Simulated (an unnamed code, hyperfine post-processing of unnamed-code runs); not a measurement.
# Hyperfine shifts in KCrF3 from spin-polarised DFT, part 2 of 2

Wanted: contact shifts and dipolar anisotropies of 19F and 39K in paramagnetic KCrF3 at 298 K.

DFT, r2SCAN, plane-wave PAW, default files, collinear spin, scalar-relativistic.

So far: Starting point; The ferromagnetic state.

## 2. The ferromagnetic state (continued)

Spin density in the ac plane of the conventional cell at fractional y = 0.000, with atoms of Cr and K and F within 0.2 Å of it.

Ten even steps from '0' (0.0 e/Å³) to '9' (5.1 e/Å³), each cell a mean:
```
00000003751000000
00000001110000000
00000000000000000
00000000000000000
00000000000000000
00000000000000000
00000000000000000
00000000000000000
00000000000000000
00000001110000000
00000003751000000
00000014972000000
00000002331000000
00000000000000000
00000000000000000
00000000000000000
00000000000000000
00000000000000000
00000000000000000
00000000000000000
00000000000000000
00000002331000000
00000014972000000
```
Columns run along a (6.0 Å), rows up along c (8.1 Å), edges of the conventional cell, whose origin can differ from the input's. Atoms in or near the plane, at fractional coordinates: Cr at (0.50, 0.50), Cr at (0.50, 0.00), K at (0.00, 0.25), K at (0.00, 0.75), F at (0.50, 0.25), F at (0.50, 0.75).

## 3. Spin flips

Above the ordering point the moments are not free: their couplings set the Weiss constant, which scales every shift. Reversing one ion measures these couplings, and shows at once how much of each shift that ion sends.

The input, input.yaml:

```yaml
crystal:
  lattice:
    - [-2.98420982, 2.99568479, 4.03840242]
    - [2.98420982, -2.99568479, 4.03840242]
    - [2.98420982, 2.99568479, -4.03840242]
  atoms:
    - { symbol: Cr, position: [0.5, 0.0, 0.5], spin: -3.1 }
    - { symbol: Cr, position: [0.0, 0.5, 0.5], spin: 3.1 }
    - { symbol: K, position: [0.25, 0.25, 0.0] }
    - { symbol: K, position: [0.75, 0.75, 0.0] }
    - { symbol: F, position: [0.25, 0.75, 0.5] }
    - { symbol: F, position: [0.75, 0.25, 0.5] }
    - { symbol: F, position: [0.2892613062, 0.7482345972, 0.0374959034] }
    - { symbol: F, position: [0.7107386938, 0.2517654028, 0.9625040966] }
    - { symbol: F, position: [0.2107386938, 0.2482345972, 0.458973291] }
    - { symbol: F, position: [0.7892613062, 0.7517654028, 0.541026709] }
magnetization:
  spin_polarized: true
kpoints:
  mp_grid: { grid: [5, 5, 5] }
scf:
  lower_state_search: "off"
  occupations: { method: fermi_dirac, width: 0.02 }
hamiltonian:
  xc: r2scan
output:
  efg:
    contact_densities: true
    quadrupole_moments_barn: { Cr: -0.15, K: 0.0603 }
  forces: false
```

The run is started by

```bash
$ dft run input.yaml --threads 4 --pin off --max-ram 8192MiB --backend cpu --events-out ev --progress --plain --runs-dir out
```

Numbers of over 12 decimals in the logs are rounded to 6 here.

What it wrote:

```text
[a pick of lines, long numbers rounded; other set-up, energy and force rows are left out]
[...]
atom   1  Cr V_zz =    -6.340600   η = 0.3492   by run symmetry: allowed   C_q = +22.9973 MHz
[...]
atom   2  Cr V_zz =    -6.340600   η = 0.3492   by run symmetry: allowed   C_q = +22.9973 MHz
[...]
atom   3  K  V_zz =    -0.489772   η = 0.6866   by run symmetry: allowed   C_q = -0.7141 MHz
[...]
atom   4  K  V_zz =    -0.489772   η = 0.6866   by run symmetry: allowed   C_q = -0.7141 MHz
[...]
atom   5  F  V_zz =    +8.207052   η = 0.0249   by run symmetry: allowed
[...]
atom   6  F  V_zz =    +8.207052   η = 0.0249   by run symmetry: allowed
[...]
atom   7  F  V_zz =    +6.269574   η = 0.0627   by run symmetry: allowed
[...]
atom   8  F  V_zz =    +6.269574   η = 0.0627   by run symmetry: allowed
[...]
atom   9  F  V_zz =    +6.269574   η = 0.0627   by run symmetry: allowed
[...]
atom  10  F  V_zz =    +6.269574   η = 0.0627   by run symmetry: allowed
[...]
```

The job ended after 32 s (4 threads of Arm Neoverse V1, shared host; peak memory 1.3 GiB; 2.1 min of CPU time).

The parallel state has -14720.2779 eV at zero smearing. Each flip reverses one ion with all its periodic images. It gives an energy and, by half the change of the contact field, the share of that set of ions in each shift at 298 K (ppm; atoms of one site can get unlike shares):

| atom reversed | energy (eV) | change (meV) | F(1) | F(2) | K |
| --- | --- | --- | --- | --- | --- |
| Cr1 | -14720.1714 | 106.5 | 3950 | 2900 / 29700 | 207 |

In mean-field theory Θ = ΔE (S + 1) / (6 S k_B): Θ = 309 K. Couplings between an ion and its own images are missing, but in this cell they lie beyond the nearest magnetic neighbours. Θ = 0 is used for the shifts.

## 4. Other levels of theory

Spin transfer to the ligands hangs on how far the functional delocalises the open shell, so other levels show how much the fields depend on it.

Contact fields (T) with all moments parallel; times on 4 threads of Arm Neoverse V1, shared host. Each level takes the cutoff that its files ask for.

| level | moment (μB) | time | F(1) | F(2) | K |
| --- | --- | --- | --- | --- | --- |
| r2SCAN | 8.00 | 29 s | 1.75 | 7.24 | 0.0918 |
| LDA +U Cr 4.5 eV | 8.00 | 11 s | -0.522 | 3.93 | 0.0145 |
| PBEsol +U Cr 2.5 eV | 8.00 | 12 s | 0.159 | 5.29 | 0.147 |

## 5. Scaling to the paramagnet

The shift is δ = B · g μB (S + 1) / (3 k_B (T − Θ)) with g = 2; at 298 K and Θ = 0 K one tesla gives 4508 ppm. The anisotropy is a sum over point dipoles on the Cr ions, scaled alike; on atoms bound to Cr, spin in their own p shell adds an anisotropy that this leaves out.

| site | nucleus | δ_iso (ppm) | reduced anisotropy (ppm) | asymmetry |
| --- | --- | --- | --- | --- |
| F(1) | 19F | 7900 | 7690 | 0.00 |
| F(2) | 19F | 32600 | 6730 | 0.01 |
| K | 39K | 414 | -122 | 0.16 |

The reduced anisotropy is δ_zz − δ_iso, with zz the principal value farthest from δ_iso. The Weiss constant adds its own doubt: exchange couplings from semilocal functionals can miss even their sign, and a Θ lower by 100 K would lower every shift by 25 %.

## 6. Outcome

| Property | Result |
| --- | --- |
| spin of Cr | 2.00 |
| Weiss constant, mean field (rough, not used) | 309 K |
| 19F contact shift at 298 K, Θ = 0 K | 7900, 32600 ppm |
| 39K contact shift at 298 K, Θ = 0 K | 414 ppm |

At 298 K the Cr moments shift 19F on F(1) by 7900 ppm, 19F on F(2) by 32600 ppm and 39K on K by 414 ppm, scaled with a pure Curie law. No measured Weiss constant is at hand, and the one from single flips is too rough to scale with, so the shifts are given for a pure Curie law; the couplings found are strong, so their size is uncertain by a factor of two or more. Over the levels shown that keep the moment, the field at F(1) runs from -0.522 T (LDA +U Cr 4.5 eV) to 1.75 T (r2SCAN); among the sites in the table it changes sign at F(1). On F(1) the levels differ even in sign, so neither size nor sign of that shift is settled. 2 further runs of this session (trial settings, or flips that did not finish) are not shown. All this holds only well above the ordering temperature and the strongest exchange, neither of which is computed. The orbital (chemical) shift and the pseudocontact shift from g anisotropy are not included. Couplings this strong may order the moments above this temperature, where no paramagnetic shift is seen. For anions bound to the magnetic ion the point-dipole anisotropy lacks the spin in their own p orbitals, and their lines are broad and relax fast. On F(1) total and valence fields differ by over a quarter of the total (by up to 0.38 times the total); that core part hangs on the functional and on the program's treatment of the cores, and where it exceeds the total neither size nor sign of the shift is settled. The dipole sum is for a spherical crystallite; bulk susceptibility, which broadens real lines, and quadrupolar couplings are left out.

[Logs are printed without paths, hosts, clocks, repeated set-up lines and the standing remarks that a program may print on its own settings, such as how far it seeks lower states.]

[Hosts, paths, dates, database ids (printed as entryN), source tags and the programs' standing remarks are cut or masked in the printed files.]
